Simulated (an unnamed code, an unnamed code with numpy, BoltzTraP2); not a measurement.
**CdSe (Cadmoselite): deformation potentials from strained cells**

Wanted: volume and shear deformation potentials of CdSe (Cadmoselite), with elastic constants from the same runs.

Calculated with the unnamed code; DFT LDA, scalar-relativistic, plane waves, PAW; PAW set soft_1.

Report form: the programs' logs are mostly left out.

The database entry behind the starting cell differs from later determinations by our own check (inner coordinate of an old entry), so it need not match the best structure at ambient conditions.

## Step 1: The starting structure

The structure is hexagonal, space group P6_3mc (No. 186). The conventional cell has a = 4.300 Å, b = 4.300 Å, c = 7.020 Å, α = 90.00°, β = 90.00°, γ = 120.00°. Nearest to Cd lie 4 Se at 2.61 to 2.70 Å. Se has 4 Cd at 2.61 to 2.70 Å nearest. Farther neighbours and most contacts between anions are not listed.

## Step 2: The cell as tabulated

The cell keeps its given size, so that the results do not carry the functional's error in volume. The ions relax in it.

The input, input.yaml:

```yaml
crystal:
  lattice:
    - [4.3, 0.0, 0.0]
    - [-2.15, 3.723909, 0.0]
    - [0.0, 0.0, 7.02]
  atoms:
    - { symbol: Cd, position: [0.333333, 0.666667, 0.0] }
    - { symbol: Cd, position: [0.666667, 0.333333, 0.5] }
    - { symbol: Se, position: [0.333333, 0.666667, 0.385] }
    - { symbol: Se, position: [0.666667, 0.333333, 0.885] }
kpoints:
  mp_grid: { grid: [9, 9, 6] }
hamiltonian:
  xc: lda
  pseudopotentials: { kind: paw, paw: { folder: soft_1 }, xc_functional: pbe }
scf:
  occupations: { method: gaussian, width: 0.02 }
output:
  forces: true
  stress: true
  eigenvalues: true
  populations: true
  write_density: true
  write_potential: true
  elf: true
  volumetric_format: npy
relax:
  adjacent_minimum: "off"
  f_tol: 0.001
  max_steps: 60
```

Command:

```console
> dft run input.yaml --threads 4 --pin off --max-ram 9216MiB --backend cpu --events-out ev --progress --plain --runs-dir out
```

It took 30 s on 4 threads of Arm Neoverse V1, shared host; peak memory 0.51 GiB; 1.8 min of CPU time.

Step by step:

| step | energy less that of the first step (eV) | largest force component (eV/Å) |
| --- | --- | --- |
| 1 | 0.0000 | 0.2534 |
| 2 | -0.0173 | 0.0174 |
| 3 | -0.0174 | 0.0014 |
| 4 | -0.0174 | 0.0000 |

Forces are held to the 12 operations that the run works with; a distortion that breaks them can't arise in this run.

The atoms that moved most (Å):

| atom | dx | dy | dz | length |
| --- | --- | --- | --- | --- |
| Se4 | 0.000 | 0.000 | -0.033 | 0.033 |
| Cd1 | 0.000 | 0.000 | 0.033 | 0.033 |
| Cd2 | 0.000 | 0.000 | 0.033 | 0.033 |
| Se3 | 0.000 | 0.000 | -0.033 | 0.033 |

This step gave:

```yaml
free_energy: -27004.5748 eV
pressure: -1.897 GPa
energy_per_atom: -6751.1437 eV
volume_per_atom: 28.10 Å³/atom
vbm_k: 0, 0, 0
cbm_k: 0, 0, 0
gap_on_the_ground_state_mesh: 0.3892 eV
direct_gap_on_the_ground_state_mesh: 0.3892 eV
```

The relaxation ends 4.3 meV an atom lower, with a largest force component of 3.0e-5 eV/Å.

## Step 3: Effective masses

The curvature is taken from levels at small steps around each extremum, in 13 directions and at two step lengths.

The input, input.yaml:

```yaml
crystal:
  lattice:
    - [4.2999998636, 0.0, 0.0]
    - [-2.1499999318, 3.7239091181, 0.0]
    - [0.0, 0.0, 7.02]
  atoms:
    - { symbol: Cd, position: [0.3333333333, 0.6666666667, 0.0046570186] }
    - { symbol: Cd, position: [0.6666666667, 0.3333333333, 0.5046570186] }
    - { symbol: Se, position: [0.3333333333, 0.6666666667, 0.3803429814] }
    - { symbol: Se, position: [0.6666666667, 0.3333333333, 0.8803429814] }
kpoints:
  mp_grid: { grid: [9, 9, 6] }
hamiltonian:
  xc: lda
  pseudopotentials: { kind: paw, paw: { folder: soft_1 }, xc_functional: pbe }
scf:
  occupations: { method: gaussian, width: 0.01 }
  n_extra_bands: 10
output:
  eigenvalues: true
  eigenstates:
    kpoints:
      - [0.0, 0.0, 0.0]
      - [0.00547493, -0.002737465, 0.0]
      - [0.0, 0.004741428, 0.0]
      - [0.0, 0.0, 0.008938142]
      - [0.00387136, 0.001417016, 0.0]
      - [0.00387136, -0.005288376, 0.0]
      - [0.00387136, -0.00193568, 0.006320221]
      - [0.00387136, -0.00193568, -0.006320221]
      [... 98 more points cut here ...]
checkpoint:
  read: start.run
  write: ck
  compress: false
  write_wavefunctions: false
  write_every: 100000
```

The job ended after 19 s (4 threads; peak memory 0.56 GiB; 69 s of CPU time).

This step gave:

```yaml
gap: 0.3892 eV
least_direct_gap_at_the_extrema: 0.3892 eV
```

Principal masses from central differences at 0.008 and 0.03 1/Å; none where several bands meet, where no mass tensor could be fitted or where the gap at the point is too small for a parabola. Band extrema:

| band | point | k1 | k2 | k3 | valleys in the zone | degeneracy | E - E_VBM (eV) | direct gap there (eV) | m1 (m_e) | m2 (m_e) | m3 (m_e) | DOS mass of one valley (m_e) | conductivity mass (m_e) | non-parabolicity (1/eV) |
| --- | --- | --- | --- | --- | --- | --- | --- | --- | --- | --- | --- | --- | --- | --- |
| conduction | Γ | 0 | 0 | 0 | 1 | 1 | 0.3892 | 0.3892 | 0.0409 | 0.0409 | 0.0411 | 0.041 | 0.041 | 2.2 |
| valence | Γ | 0 | 0 | 0 | 1 | 2 | 0 | 0.3892 | - | - | - | - | - | - |

The refined gap is 0.389 eV, within a few meV of the value on the ground-state mesh.

## Step 4: Strained cell: uniform, +0.5 %

Uniform scaling of the cell gives the volume potentials and the stiffness against it.

The cell differs from the one that the last finished run ended in (a 4.300 → 4.321 Å, b 4.300 → 4.321 Å, c 7.020 → 7.055 Å).

The input, input.yaml:

```yaml
crystal:
  lattice:
    - [4.3214998629, 0.0, 0.0]
    - [-2.1607499315, 3.7425286637, 0.0]
    - [0.0, 0.0, 7.0551]
  atoms:
    - { symbol: Cd, position: [0.3333333333, 0.6666666667, 0.0046570186] }
    - { symbol: Cd, position: [0.6666666667, 0.3333333333, 0.5046570186] }
    - { symbol: Se, position: [0.3333333333, 0.6666666667, 0.3803429814] }
    - { symbol: Se, position: [0.6666666667, 0.3333333333, 0.8803429814] }
kpoints:
  mp_grid: { grid: [9, 9, 4] }
hamiltonian:
  xc: lda
  pseudopotentials: { kind: paw, paw: { folder: soft_1 }, xc_functional: pbe }
scf:
  occupations: { method: gaussian, width: 0.01 }
  n_extra_bands: 8
output:
  forces: true
  stress: true
  eigenvalues: true
  eigenstates: { kpoints: [[0.0, 0.0, 0.0], [0.0, 0.0, 0.0]] }
  write_potential: true
  volumetric_format: npy
relax:
  adjacent_minimum: "off"
  f_tol: 0.002
  max_steps: 30
```

It took 13 s on 4 threads; peak memory 0.47 GiB.

No atom moved by 0.005 Å in the relaxation.

From the run's Fermi level; bands 1 to 36 are filled. Levels at the listed points:

| k1 | k2 | k3 | band 34 (eV) | band 35 (eV) | band 36 (eV) | band 37 (eV) | band 38 (eV) | band 39 (eV) |
| --- | --- | --- | --- | --- | --- | --- | --- | --- |
| 0 | 0 | 0 | -0.2319 | -0.1788 | -0.1788 | 0.1786 | 1.799 | 5.553 |
| 0 | 0 | 0 | -0.2319 | -0.1788 | -0.1788 | 0.1786 | 1.799 | 5.553 |

The pressure is -2.60 GPa.

## Step 5: Strained cell: uniform, -0.5 %

The same strain reversed: the difference of the two runs gives the linear term.

The cell differs from the one that the last finished run ended in (a 4.321 → 4.278 Å, b 4.321 → 4.278 Å, c 7.055 → 6.985 Å).

Edit input.yaml of step 4 so:

```diff
@@ -2,5 +2,5 @@
   lattice:
-    - [4.3214998629, 0.0, 0.0]
-    - [-2.1607499315, 3.7425286637, 0.0]
-    - [0.0, 0.0, 7.0551]
+    - [4.2784998643, 0.0, 0.0]
+    - [-2.1392499321, 3.7052895725, 0.0]
+    - [0.0, 0.0, 6.9849]
   atoms:
```

It took 12 s on 4 threads; peak memory 0.46 GiB.

No atom moved by 0.005 Å in the relaxation.

From the run's Fermi level; bands 1 to 36 are filled. Levels at the listed points:

| k1 | k2 | k3 | band 34 (eV) | band 35 (eV) | band 36 (eV) | band 37 (eV) | band 38 (eV) | band 39 (eV) |
| --- | --- | --- | --- | --- | --- | --- | --- | --- |
| 0 | 0 | 0 | -0.2678 | -0.2107 | -0.2107 | 0.2105 | 1.798 | 5.523 |
| 0 | 0 | 0 | -0.2678 | -0.2107 | -0.2107 | 0.2105 | 1.798 | 5.523 |

The pressure is -1.14 GPa.

## Step 6: Strained cell: along x, +0.5 %

A stretch along x gives the potentials and stresses for that axis.

The cell differs from the one that the last finished run ended in (a 4.278 → 4.321 Å, b 4.278 → 4.305 Å, c 6.985 → 7.020 Å).

Edit input.yaml of step 5 so:

```diff
@@ -2,5 +2,5 @@
   lattice:
-    - [4.2784998643, 0.0, 0.0]
-    - [-2.1392499321, 3.7052895725, 0.0]
-    - [0.0, 0.0, 6.9849]
+    - [4.3214998629, 0.0, 0.0]
+    - [-2.1607499315, 3.7239091181, 0.0]
+    - [0.0, 0.0, 7.02]
   atoms:
```

It took 34 s on 4 threads; peak memory 0.58 GiB.

The steps of the relaxation:

| step | energy less that of the first step (eV) | largest force component (eV/Å) |
| --- | --- | --- |
| 1 | 0.0000 | 0.0282 |
| 2 | -0.0002 | 0.0032 |
| 3 | -0.0002 | 0.0003 |

Forces are held to the 4 operations that the run works with; a distortion that breaks them can't arise in this run.

The relaxed structure:

```
Cd Se
1.0
     4.32150    0.00000    0.00000
    -2.16075    3.72391    0.00000
     0.00000    0.00000    7.02000
Cd Se
2 2
Direct
  0.33348 0.66697 0.00440
  0.66652 0.33303 0.50440
  0.33251 0.66503 0.38060
  0.66749 0.33497 0.88060
```

From the run's Fermi level; bands 1 to 36 are filled. Levels at the listed points:

| k1 | k2 | k3 | band 34 (eV) | band 35 (eV) | band 36 (eV) | band 37 (eV) | band 38 (eV) | band 39 (eV) |
| --- | --- | --- | --- | --- | --- | --- | --- | --- |
| 0 | 0 | 0 | -0.24 | -0.2043 | -0.187 | 0.187 | 1.779 | 5.509 |
| 0 | 0 | 0 | -0.24 | -0.2043 | -0.187 | 0.187 | 1.779 | 5.509 |

## Step 7: Strained cell: along x, -0.5 %

The cell differs from the one that the last finished run ended in (a 4.321 → 4.278 Å, b 4.305 → 4.295 Å, γ 120.1 → 119.9°).

Edit input.yaml of step 6 so:

```diff
@@ -2,4 +2,4 @@
   lattice:
-    - [4.3214998629, 0.0, 0.0]
-    - [-2.1607499315, 3.7239091181, 0.0]
+    - [4.2784998643, 0.0, 0.0]
+    - [-2.1392499321, 3.7239091181, 0.0]
     - [0.0, 0.0, 7.02]
```

It took 33 s on 4 threads; peak memory 0.57 GiB; 2 min of CPU time.

Relaxation path:

| step | energy less that of the first step (eV) | largest force component (eV/Å) |
| --- | --- | --- |
| 1 | 0.0000 | 0.0298 |
| 2 | -0.0002 | 0.0030 |
| 3 | -0.0002 | 0.0003 |

The run keeps the 4 symmetry operations that it works with, so distortions that break them were not tested.

The relaxed structure:

```xyz
4
Lattice="4.2785 0.0000 0.0000 -2.1392 3.7239 0.0000 0.0000 0.0000 7.0200" Properties=species:S:1:pos:R:3 pbc="T T T"
Cd    0.0000    2.4815    0.0346
Cd    2.1392    1.2424    3.5446
Se    0.0000    2.4888    2.6681
Se    2.1392    1.2351    6.1781
```

From the run's Fermi level; bands 1 to 36 are filled. Levels at the listed points:

| k1 | k2 | k3 | band 34 (eV) | band 35 (eV) | band 36 (eV) | band 37 (eV) | band 38 (eV) | band 39 (eV) |
| --- | --- | --- | --- | --- | --- | --- | --- | --- |
| 0 | 0 | 0 | -0.2682 | -0.2112 | -0.1932 | 0.1932 | 1.811 | 5.517 |
| 0 | 0 | 0 | -0.2682 | -0.2112 | -0.1932 | 0.1932 | 1.811 | 5.517 |

From the first step to the last the energy fell by 0.000 eV, and the largest move was 0.006 Å (Se3 and 1 other atom alike).

## Step 8: Strained cell: along z, +0.5 %

A stretch along z gives the potentials and stresses for that axis.

The cell differs from the one that the last finished run ended in (a 4.278 → 4.300 Å, c 7.020 → 7.055 Å; other edges change by under 0.2 %).

Edit input.yaml of step 7 so:

```diff
@@ -2,5 +2,5 @@
   lattice:
-    - [4.2784998643, 0.0, 0.0]
-    - [-2.1392499321, 3.7239091181, 0.0]
-    - [0.0, 0.0, 7.02]
+    - [4.2999998636, 0.0, 0.0]
+    - [-2.1499999318, 3.7239091181, 0.0]
+    - [0.0, 0.0, 7.0551]
   atoms:
```

Run time: 16 s. Hardware: 4 threads; peak memory 0.47 GiB.

From the run's Fermi level; bands 1 to 36 are filled. Levels at the listed points:

| k1 | k2 | k3 | band 34 (eV) | band 35 (eV) | band 36 (eV) | band 37 (eV) | band 38 (eV) | band 39 (eV) |
| --- | --- | --- | --- | --- | --- | --- | --- | --- |
| 0 | 0 | 0 | -0.2599 | -0.1852 | -0.1852 | 0.185 | 1.831 | 5.562 |
| 0 | 0 | 0 | -0.2599 | -0.1852 | -0.1852 | 0.185 | 1.831 | 5.562 |

## Step 9: Strained cell: along z, -0.5 %

The opposite sign, so that central differences cancel the even orders.

The cell differs from the one that the last finished run ended in (c 7.055 → 6.985 Å).

Edit input.yaml of step 8 so:

```diff
@@ -4,3 +4,3 @@
     - [-2.1499999318, 3.7239091181, 0.0]
-    - [0.0, 0.0, 7.0551]
+    - [0.0, 0.0, 6.9849]
   atoms:
```

It took 14 s on 4 threads; peak memory 0.47 GiB.

From the run's Fermi level; bands 1 to 36 are filled. Levels at the listed points:

| k1 | k2 | k3 | band 34 (eV) | band 35 (eV) | band 36 (eV) | band 37 (eV) | band 38 (eV) | band 39 (eV) |
| --- | --- | --- | --- | --- | --- | --- | --- | --- |
| 0 | 0 | 0 | -0.2401 | -0.2042 | -0.2042 | 0.204 | 1.766 | 5.516 |
| 0 | 0 | 0 | -0.2401 | -0.2042 | -0.2042 | 0.204 | 1.766 | 5.516 |

## Step 10: Deformation potentials

Levels of different cells share no zero. Differences between bands need none; single edges are taken against the potential at the nuclei and a deep semicore band.

This step: DFT LDA, scalar-relativistic, plane waves, PAW; PAW set soft_1 (unnamed code with numpy post-processing).

Numbers from this step:

```yaml
modulus_for_uniform_scaling_voigt: 48.6 GPa
conduction_volume_potential: -4.179 eV, from the deepest semicore band
valence_volume_potential: -2.056 eV, from the deepest semicore band
longitudinal_constants: 72.8, 72.8, 82 GPa, along x, y and z of the run's Cartesian frame, ions relaxed
bulk_modulus: 48.6 GPa
volume_deformation_potential_of_the_gap: -2.123 eV, dE_gap/dlnV
pressure_coefficient_of_the_gap: 43.6 meV/GPa
```

Central differences at +-0.005; hydro per unit volume strain; mean over a degenerate set; potential at the nuclei: smooth potential under a Gaussian of 0.2 Å, mean over atoms; neither reference gives absolute potentials; axial rows are left out, since a level close to the edge can cross it under strain. Deformation, by row:

| strain | band | point | kx (Å⁻¹) | ky (Å⁻¹) | kz (Å⁻¹) | dE/d(strain), from the electrostatic potential at the nuclei (eV) | the same from the deepest semicore band (eV) | lowest branch less the mean (eV) | highest branch less the mean (eV) |
| --- | --- | --- | --- | --- | --- | --- | --- | --- | --- |
| hydro | conduction | Γ | 0 | 0 | 0 | -4.443 | -4.179 | - | - |
| hydro | valence | Γ | 0 | 0 | 0 | -2.32 | -2.056 | 0 | 0 |

One per cent more volume, by uniform scaling, moves the gap of 0.39 eV by -21 meV.

## Step 11: Results

```json
{
  "modulus for uniform scaling (Voigt)": "48.6 GPa",
  "conduction volume potential": "-4.179 eV, from the deepest semicore band",
  "valence volume potential": "-2.056 eV, from the deepest semicore band",
  "longitudinal constants": "72.8, 72.8, 82 GPa, along x, y and z of the run's Cartesian frame, ions relaxed",
  "bulk modulus": "48.6 GPa",
  "volume deformation potential of the gap": "-2.123 eV, dE_gap/dlnV",
  "pressure coefficient of the gap": "43.6 meV/GPa"
}
```

The gap changes by -2.12 eV per unit of uniform volume strain, and by 44 meV per GPa of hydrostatic pressure. Uniform shrinking of the cell opens the gap. Differences between bands need no reference. Shifts of a single edge depend on the reference, and neither one used here is absolute. Spin–orbit coupling is left out, which can shift and split bands of the heavier elements. The cell is held at the given size, where this functional leaves a pressure of -1.9 GPa; gaps, masses and elastic constants belong to that cell. The PAW files were made for PBE, whichever functional acts on the valence electrons.

[Launcher and loader lines and one remark on files are left out of these logs.]

[Logs are printed without paths, hosts, clocks, repeated set-up lines and the standing remarks that a program may print on its own settings, such as how far it seeks lower states.]

[Hosts, paths, dates, database ids (printed as entryN), source tags and the programs' standing remarks are cut or masked in the printed files.]
